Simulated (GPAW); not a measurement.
## Cost against accuracy in the optics of PbF2 (Fluorocronite)

How far do the settings move the optical read-outs of PbF2 (Fluorocronite)? The cell comes from an older database entry, whose edges can differ from later determinations, mostly by under a per cent.

Program: GPAW 26.7.0. Level of theory: DFT, PBE, plane-wave PAW (GPAW data sets), scalar-relativistic, RPA, optical limit. Results are calculated unless marked as measured.

Report form: the programs' logs are mostly left out.

The database entry behind the starting cell differs from later determinations by our own check (0.1 to 0.3 % short, probably kX units), so it need not match the best structure at ambient conditions.

### Step 1. The structure

Symmetry: Fm-3m, No. 225, cubic system. The conventional cell has a = 5.927 Å, b = 5.927 Å, c = 5.927 Å, α = 90.00°, β = 90.00°, γ = 90.00°. Nearest to Pb lie 8 F at 2.57 Å. Nearest to F lie 4 Pb at 2.57 Å. Farther neighbours and most contacts between anions are not listed.

Coordinates:

```cif
data_structure
_symmetry_space_group_name_H-M 'Fm-3m'
_symmetry_Int_Tables_number 225
_cell_length_a 5.9273
_cell_length_b 5.9273
_cell_length_c 5.9273
_cell_angle_alpha 90.000
_cell_angle_beta 90.000
_cell_angle_gamma 90.000
_cell_volume 208.25
loop_
_atom_site_label
_atom_site_type_symbol
_atom_site_symmetry_multiplicity
_atom_site_Wyckoff_symbol
_atom_site_fract_x
_atom_site_fract_y
_atom_site_fract_z
_atom_site_occupancy
Pb1 Pb 4 a 0.00000 0.00000 0.00000 1
F1 F 8 c 0.25000 0.25000 0.75000 1
```

### Step 2. Bands for the response

At the fixed density, many empty bands are solved on the mesh of the response, since the spectrum sums over them.

This step: DFT, PBE, plane-wave PAW (GPAW data sets), scalar-relativistic, bands at fixed density (GPAW 26.7.0).

The input, nscf.py:

```python
from ase.dft.bandgap import bandgap
from gpaw import GPAW, FermiDirac

calc = GPAW('gs.gpw').fixed_density(kpts={'size': (9, 9, 9), 'gamma': True}, nbands=59, convergence={'bands': 53},
                                    occupations=FermiDirac(0.001), txt='nscf.txt')
print('gap (eV)', bandgap(calc, output=None)[0])
print('direct gap (eV)', bandgap(calc, direct=True, output=None)[0])
print('top band over the Fermi level (eV)', min(calc.get_eigenvalues(kpt=k)[52] for k in range(len(calc.get_ibz_k_points()))) - calc.get_fermi_level())
calc.write('full.gpw', mode='all')
```

The run is started by

```sh
$ OMP_NUM_THREADS=1 python nscf.py
```

Run time: 90 s. Hardware: 1 thread of Arm Neoverse V1, shared host; peak memory 0.21 GiB.

Read-outs, printed or worked out from the files:

```
gap on the k-mesh      : 4.381 eV
direct gap on the mesh : 4.559 eV
```

### Step 3. Dielectric function, RPA

Transitions between filled and empty bands, summed over the zone, give the optical response, so mesh, band count and broadening shape it.

The induced potential is part of this response.

This step: DFT, PBE, plane-wave PAW (GPAW data sets), scalar-relativistic, RPA, optical limit (GPAW 26.7.0).

The input, df.py:

```python
from gpaw.response.df import DielectricFunction

df = DielectricFunction('full.gpw', frequencies={'type': 'nonlinear', 'domega0': 0.03, 'omega2': 8},
                        ecut=50,
                        eta=0.15,
                        nbands=53,
                        txt='df.txt')
for direction in ['x']:
    df.get_dielectric_function(xc='RPA', direction=direction, filename=f'df_{direction}.csv')
```

The run is started by

```sh
$ OMP_NUM_THREADS=1 python df.py
```

Wall time 16 s (1 thread); peak memory 0.29 GiB.

This step gave:

- electronic dielectric constant ε∞, mean over x, y and z (by symmetry where fewer were run): 3.186
- main peak of Im epsilon, first axis: 8.027 eV

The Im ε, E ∥ x has structure finer than the step of the table below, so its rows give means over 0.5 eV, whole bins alone (the curve runs from 0 to 14.0 eV). Peaks (eV: height): 5.66: 3.70, 6.93: 4.36, 8.03: 5.62, 9.48: 3.63.

Values under the direct gap are tails of Lorentzian lines. Im ε, E ∥ x against photon energy; means over each step:

```tsv
photon energy (eV)	Im ε, E ∥ x
0.5	0.00552
1.0	0.0115
1.5	0.0183
2.0	0.0269
2.5	0.0384
3.0	0.0556
3.5	0.0850
4.0	0.150
4.5	0.445
5.0	1.56
5.5	3.48
6.0	2.64
6.5	2.98
7.0	4.10
7.5	3.50
8.0	4.92
8.5	2.79
9.0	2.14
9.5	3.30
10.0	1.99
10.5	1.44
11.0	1.24
11.5	0.901
12.0	0.636
12.5	0.557
13.0	0.760
13.5	0.789
```

### Step 4. Scissors of 0.4 eV

A scissors shift moves all empty bands up rigidly, as a cheap stand-in for the quasiparticle correction.

Edit df.py of step 3 so:

```diff
@@ -6,2 +6,3 @@
                         nbands=53,
+                        eshift=0.4,
                         txt='df.txt')
```

The run is started by

```sh
$ OMP_NUM_THREADS=1 python df.py
```

The job ended after 16 s (1 thread; peak memory 0.29 GiB).

This step gave:

* electronic dielectric constant ε∞, mean over x, y and z (by symmetry where fewer were run): 3.091
* main peak of Im epsilon, first axis: 8.427 eV

The Im ε has structure finer than the step of the table below, so its rows give means over 0.5 eV, whole bins alone (the curve runs from 0 to 14.0 eV). Peaks (eV: height): base run 5.66: 3.70, 6.93: 4.36, 8.03: 5.62, 9.48: 3.63; scissors of 0.4 eV 6.07: 3.71, 7.32: 4.37, 8.45: 5.62, 9.89: 3.63.

The runs together. Im ε against photon energy; means over each step:

```tsv
photon energy (eV)	base run	scissors of 0.4 eV
0.5	0.00552	0.00464
1.0	0.0115	0.00957
1.5	0.0183	0.0152
2.0	0.0269	0.0219
2.5	0.0384	0.0307
3.0	0.0556	0.0428
3.5	0.0850	0.0616
4.0	0.150	0.0950
4.5	0.445	0.177
5.0	1.56	0.582
5.5	3.48	2.02
6.0	2.64	3.48
6.5	2.98	2.64
7.0	4.10	3.16
7.5	3.50	4.04
8.0	4.92	3.62
8.5	2.79	4.84
9.0	2.14	2.44
9.5	3.30	2.36
10.0	1.99	3.19
10.5	1.44	1.84
11.0	1.24	1.34
11.5	0.901	1.22
12.0	0.636	0.820
12.5	0.557	0.599
13.0	0.760	0.598
13.5	0.789	0.794
```

ε∞ goes from 3.19 to 3.09 and the main peak goes from 8.03 to 8.43 eV, at about the same cost with the bands' step included (this step alone took 16 s, against 16 s).

### Step 5. Scissors of 0.8 eV

The gap is opened by hand; the transitions move up and the static response falls.

Edit df.py of step 4 so:

```diff
@@ -6,3 +6,3 @@
                         nbands=53,
-                        eshift=0.4,
+                        eshift=0.8,
                         txt='df.txt')
```

The run is started by

```sh
$ OMP_NUM_THREADS=1 python df.py
```

Run time: 16 s. Hardware: 1 thread; peak memory 0.29 GiB.

Numbers from this step:

- electronic dielectric constant ε∞, mean over x, y and z (by symmetry where fewer were run): 3.005
- main peak of Im epsilon, first axis: 8.828 eV

The Im ε has structure finer than the step of the table below, so its rows give means over 0.5 eV, whole bins alone (the curve runs from 0 to 14.0 eV). Peaks (eV: height): base run 5.66: 3.70, 6.93: 4.36, 8.03: 5.62, 9.48: 3.63; scissors of 0.8 eV 6.44: 3.70, 7.73: 4.37, 8.83: 5.66, 10.24: 3.64.

The runs together. Im ε against photon energy; means over each step:

```tsv
photon energy (eV)	base run	scissors of 0.8 eV
0.5	0.00552	0.00394
1.0	0.0115	0.00810
1.5	0.0183	0.0127
2.0	0.0269	0.0182
2.5	0.0384	0.0251
3.0	0.0556	0.0341
3.5	0.0850	0.0471
4.0	0.150	0.0677
4.5	0.445	0.106
5.0	1.56	0.215
5.5	3.48	0.751
6.0	2.64	2.50
6.5	2.98	3.30
7.0	4.10	2.72
7.5	3.50	3.44
8.0	4.92	3.88
8.5	2.79	3.93
9.0	2.14	4.48
9.5	3.30	2.21
10.0	1.99	2.68
10.5	1.44	2.92
11.0	1.24	1.73
11.5	0.901	1.27
12.0	0.636	1.17
12.5	0.557	0.757
13.0	0.760	0.569
13.5	0.789	0.643
```

ε∞ goes from 3.19 to 3.01 and the main peak goes from 8.03 to 8.83 eV, at about the same cost with the bands' step included (this step alone took 16 s, against 16 s).

### Step 6. Scissors of 1.2 eV

Edit df.py of step 5 so:

```diff
@@ -6,3 +6,3 @@
                         nbands=53,
-                        eshift=0.8,
+                        eshift=1.2,
                         txt='df.txt')
```

The run is started by

```sh
$ OMP_NUM_THREADS=1 python df.py
```

Elapsed: 16 s, on 1 thread; peak memory 0.29 GiB.

This step gave:

| Quantity | Value |
| --- | --- |
| electronic dielectric constant ε∞, mean over x, y and z (by symmetry where fewer were run) | 2.927 |
| main peak of Im epsilon, first axis | 9.228 eV |

The Im ε has structure finer than the step of the table below, so its rows give means over 0.5 eV, whole bins alone (the curve runs from 0 to 14.0 eV). Peaks (eV: height): base run 5.66: 3.70, 6.93: 4.36, 8.03: 5.62, 9.48: 3.63; scissors of 1.2 eV 6.87: 3.73, 8.15: 4.37, 9.22: 5.68, 10.66: 3.65.

The runs together. The Im ε by photon energy; means over each step:

```tsv
photon energy (eV)	base run	scissors of 1.2 eV
0.5	0.00552	0.00338
1.0	0.0115	0.00693
1.5	0.0183	0.0108
2.0	0.0269	0.0154
2.5	0.0384	0.0209
3.0	0.0556	0.0279
3.5	0.0850	0.0374
4.0	0.150	0.0515
4.5	0.445	0.0744
5.0	1.56	0.120
5.5	3.48	0.270
6.0	2.64	0.948
6.5	2.98	2.92
7.0	4.10	3.06
7.5	3.50	2.80
8.0	4.92	3.76
8.5	2.79	3.72
9.0	2.14	4.36
9.5	3.30	3.93
10.0	1.99	2.07
10.5	1.44	2.99
11.0	1.24	2.58
11.5	0.901	1.64
12.0	0.636	1.24
12.5	0.557	1.10
13.0	0.760	0.717
13.5	0.789	0.548
```

ε∞ goes from 3.19 to 2.93 and the main peak goes from 8.03 to 9.23 eV, at about the same cost with the bands' step included (this step alone took 16 s, against 16 s).

### Step 7. Scissors of 1.6 eV

Edit df.py of step 6 so:

```diff
@@ -6,3 +6,3 @@
                         nbands=53,
-                        eshift=1.2,
+                        eshift=1.6,
                         txt='df.txt')
```

The run is started by

```sh
$ OMP_NUM_THREADS=1 python df.py
```

It took 17 s on 1 thread; peak memory 0.29 GiB.

Read-outs, printed or worked out from the files:

| Item | Value |
| --- | --- |
| electronic dielectric constant ε∞, mean over x, y and z (by symmetry where fewer were run) | 2.856 |
| main peak of Im epsilon, first axis | 9.628 eV |

The runs together. The Im ε by photon energy; read off at these points:

```tsv
photon energy (eV)	base run	scissors of 1.6 eV
0.000	0	0
0.250	0.00273	0.00145
0.500	0.00550	0.00292
0.750	0.00838	0.00442
1.000	0.0114	0.00598
1.250	0.0147	0.00759
1.500	0.0183	0.00930
1.750	0.0222	0.0111
2.000	0.0268	0.0131
2.250	0.0320	0.0152
2.500	0.0382	0.0176
2.750	0.0457	0.0202
3.000	0.0552	0.0231
3.250	0.0673	0.0265
3.500	0.0838	0.0304
3.750	0.108	0.0350
4.000	0.145	0.0405
4.250	0.216	0.0472
4.500	0.415	0.0555
4.750	0.790	0.0663
5.000	1.37	0.0807
5.250	2.89	0.101
5.500	3.46	0.132
5.665	3.70	0.163
5.750	3.46	0.185
6.000	2.24	0.313
6.250	3.01	0.632
6.334	3.17	0.766
6.500	2.61	1.16
6.750	3.72	2.15
6.930	4.36	3.41
7.000	4.25	3.55
7.250	3.78	3.73
7.500	3.40	2.53
7.750	3.88	2.61
8.000	5.54	2.96
8.250	4.14	3.07
8.500	2.66	4.35
8.750	2.01	4.03
9.000	1.99	3.51
9.250	2.80	3.43
9.500	3.60	5.02
9.617	3.31	5.70
9.750	2.73	5.10
10.000	1.86	3.12
10.250	1.71	2.21
10.500	1.42	1.93
10.750	1.18	2.37
11.000	1.27	3.53
11.250	1.18	3.19
11.500	0.875	2.17
11.750	0.713	1.71
12.000	0.671	1.64
12.250	0.497	1.21
12.500	0.546	1.25
12.750	0.672	1.26
13.000	0.764	0.997
13.250	0.837	0.778
13.500	0.800	0.666
13.750	0.741	0.592
```

ε∞ goes from 3.19 to 2.86 and the main peak goes from 8.03 to 9.63 eV, at about the same cost with the bands' step included (this step alone took 17 s, against 16 s).

The most distinct maxima of the Im ε (base run) lie at 5.66, 6.93, 8.03 and 9.48 eV, the highest at 8.03 eV. 

### Step 8. Scissors of 2 eV

Edit df.py of step 7 so:

```diff
@@ -6,3 +6,3 @@
                         nbands=53,
-                        eshift=1.6,
+                        eshift=2.0,
                         txt='df.txt')
```

The run is started by

```sh
$ OMP_NUM_THREADS=1 python df.py
```

Wall time 18 s (1 thread); peak memory 0.29 GiB.

Numbers from this step:

```
electronic dielectric constant ε∞, mean over x, y and z (by symmetry where fewer were run) : 2.790
main peak of Im epsilon, first axis                                                        : 10.03 eV
```

The runs together. The Im ε by photon energy; read off at these points:

```tsv
photon energy (eV)	base run	scissors of 2 eV
0.000	0	0
0.250	0.00273	0.00127
0.500	0.00550	0.00255
0.750	0.00838	0.00386
1.000	0.0114	0.00520
1.250	0.0147	0.00660
1.500	0.0183	0.00807
1.750	0.0222	0.00962
2.000	0.0268	0.0113
2.250	0.0320	0.0131
2.500	0.0382	0.0150
2.750	0.0457	0.0172
3.000	0.0552	0.0196
3.250	0.0673	0.0223
3.500	0.0838	0.0253
3.750	0.108	0.0288
4.000	0.145	0.0330
4.250	0.216	0.0378
4.500	0.415	0.0437
4.750	0.790	0.0510
5.000	1.37	0.0602
5.250	2.89	0.0722
5.500	3.46	0.0885
5.665	3.70	0.103
5.750	3.46	0.112
6.000	2.24	0.150
6.250	3.01	0.222
6.334	3.17	0.264
6.500	2.61	0.420
6.750	3.72	0.800
6.930	4.36	1.22
7.000	4.25	1.38
7.250	3.78	2.89
7.500	3.40	3.50
7.670	3.46	3.74
7.750	3.88	3.49
8.000	5.54	2.28
8.250	4.14	3.03
8.500	2.66	2.65
8.750	2.01	3.73
9.000	1.99	4.28
9.250	2.80	3.79
9.500	3.60	3.42
9.750	2.73	3.89
10.000	1.86	5.62
10.250	1.71	4.22
10.500	1.42	2.69
10.750	1.18	2.02
11.000	1.27	2.00
11.250	1.18	2.80
11.500	0.875	3.60
11.750	0.713	2.74
12.000	0.671	1.88
12.250	0.497	1.72
12.500	0.546	1.43
12.750	0.672	1.20
13.000	0.764	1.28
13.250	0.837	1.19
13.500	0.800	0.894
13.750	0.741	0.722
```

ε∞ goes from 3.19 to 2.79 and the main peak goes from 8.03 to 10.0 eV, at about the same cost with the bands' step included (this step alone took 18 s, against 16 s).

The most distinct maxima of the Im ε (base run) lie at 5.66, 6.93, 8.03 and 9.48 eV, the highest at 8.03 eV. 

### Step 9. The ladder

Times include the step that made the bands; memory is that of the last step alone.

Times are for 1 thread of Arm Neoverse V1, shared host. The runs compared:

```tsv
no.	run	electronic dielectric constant ε∞, mean over x, y and z (by symmetry where fewer were run)	main peak of Im epsilon, first axis (eV)	time	memory (GiB)
1	dielectric function, RPA	3.186	8.027	1.8 min	0.29
2	scissors of 0.4 eV	3.091	8.427	1.8 min	0.29
3	scissors of 0.8 eV	3.005	8.828	1.8 min	0.29
4	scissors of 1.2 eV	2.927	9.228	1.8 min	0.29
5	scissors of 1.6 eV	2.856	9.628	1.8 min	0.29
6	scissors of 2 eV	2.790	10.03	1.8 min	0.29
```

### Step 10. What came out

* electronic dielectric constant ε∞, mean over x, y and z (by symmetry where fewer were run) (RPA): 3.19
* main peak of Im epsilon, first axis: 8.03 eV

In words: ε∞ moves most in “scissors of 2 eV” (-12 %), “scissors of 1.6 eV” (-10 %) and “scissors of 1.2 eV” (-8 %). On the mesh the gap is 4.38 eV and the least direct gap 4.56 eV, so on this mesh the band edges lie at different points. Across the runs of step 9 the electronic dielectric constant ε∞, mean over x, y and z (by symmetry where fewer were run) runs from 2.79 (scissors of 2 eV) to 3.19 (dielectric function, RPA). Excitons and phonon-assisted transitions are missing; PBE gaps are as a rule too small, which pulls the onset down and ε∞ up, while the missing spin-orbit coupling works the other way with such heavy atoms. Spin-orbit coupling is left out although heavy atoms are present. The sum runs over mesh points, so small or evenly spaced maxima can still be ripples of the mesh. In this version of GPAW the matrix elements of the optical limit are incomplete, which can lower ε − 1 by up to a tenth where first-row anions or d states rule, and shift it by more in d metals.

[Machine, clock and banner lines and Python warnings are left out of the logs.]

[Logs are printed without paths, hosts, clocks, repeated set-up lines and the standing remarks that a program may print on its own settings, such as how far it seeks lower states.]

[Hosts, paths, dates, database ids (printed as entryN), source tags and the programs' standing remarks are cut or masked in the printed files.]
